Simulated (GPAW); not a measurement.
YB2 (P6/mmm), B K edge of atom 2, with 3 B at 1.91 Å (trigonal planar, site symmetry -6m2). Method: GPAW, LDA, excited-electron core hole (neutral cell), 18-atom cell with 5.7 Å between holes, 6×6×4 k points, dipole transitions, Gaussian full width 0.9 eV up to 4 eV, rising linearly to 3.5 eV at 25 eV.

```xyz
3
Lattice="3.3042 0.0000 0.0000 -1.6521 2.8615 0.0000 0.0000 0.0000 3.8465" Properties=species:S:1:pos:R:3 pbc="T T T"
Y     0.0000    0.0000    0.0000
B     1.6521    0.9538    1.9232
B     0.0000    1.9077    1.9232
```

Energy from the lowest empty level; a common scale on which the isotropic spectrum has a mean of 1 over the first 20 eV.

```csv
E (eV),curve 1,curve 2
-2.0,0.00,0.00
-1.0,0.00,0.00
0.0,0.10,0.28
1.0,0.13,0.39
2.0,0.36,1.23
3.0,0.96,0.93
4.0,1.12,0.70
5.0,1.39,1.54
6.0,1.74,2.30
7.0,1.96,2.33
8.0,1.71,1.68
9.0,2.08,0.92
10.0,2.14,0.75
11.0,1.68,0.86
12.0,1.15,0.70
13.0,1.07,0.47
14.0,0.93,0.34
15.0,0.73,0.38
16.0,0.55,0.47
17.0,0.37,0.53
18.0,0.25,0.59
19.0,0.23,0.65
20.0,0.29,0.70
21.0,0.41,0.80
22.0,0.57,0.90
23.0,0.67,0.94
24.0,0.68,0.87
25.0,0.60,0.73
26.0,0.50,0.57
27.0,0.45,0.45
28.0,0.46,0.41
29.0,0.48,0.46
30.0,0.47,0.56
31.0,0.44,0.63
32.0,0.45,0.62
```

The curves are for the electric vector along different Cartesian axes of the cell as given, averaged over the symmetry-equivalent atoms. Which is which?

Curve 1: along x (⊥ c) (the other in-plane axis gives the same curve within 3 %), main maxima 6.8 eV (1.98), 9.6 eV (2.18) and 23.6 eV (0.69). Curve 2: along z (c), main maxima 2.4 eV (1.61), 6.5 eV (2.48) and 22.8 eV (0.94). A K edge sees empty p states on the absorber. Each direction probes the empty orbitals that point along it. The holes are only 5.7 Å apart, so the shape is probably not converged with cell size; no larger cell was run here. The structure is a published determination, not relaxed.

Measured cost of the runs behind these results (GPAW, LDA, YB2, cutoff 430 eV), all on 4 MPI ranks of Intel Xeon Platinum 8375C at 2.90GHz (Ice Lake), shared host:

| run | atoms | k-mesh | spectrum's k-mesh | empty bands | core hole | wall time |
| --- | --- | --- | --- | --- | --- | --- |
| SCF | 3 | 9×9×7 | – | – | – | 5.2 s |
| core-level spectrum | 18 | 5×5×3 | 6×6×4 | 163 | XCH | 5.8 min |

[Banner, clock and machine lines of the logs are left out without a mark of their own.]

[Logs are printed without paths, hosts, clocks, repeated set-up lines and the standing remarks that a program may print on its own settings, such as how far it seeks lower states.]

[Hosts, paths, dates, database ids (printed as entryN), source tags and the programs' standing remarks are cut or masked in the printed files.]

[Lists of maxima count a maximum above −3 eV only where it reaches 4 % of the highest in the window and stands out from its surroundings by 2 % of it (1.5 % where it reaches 55 %); shoulders and weaker maxima are passed over, and of the rest the first, up to two pre-edge ones and the few strongest are named.]
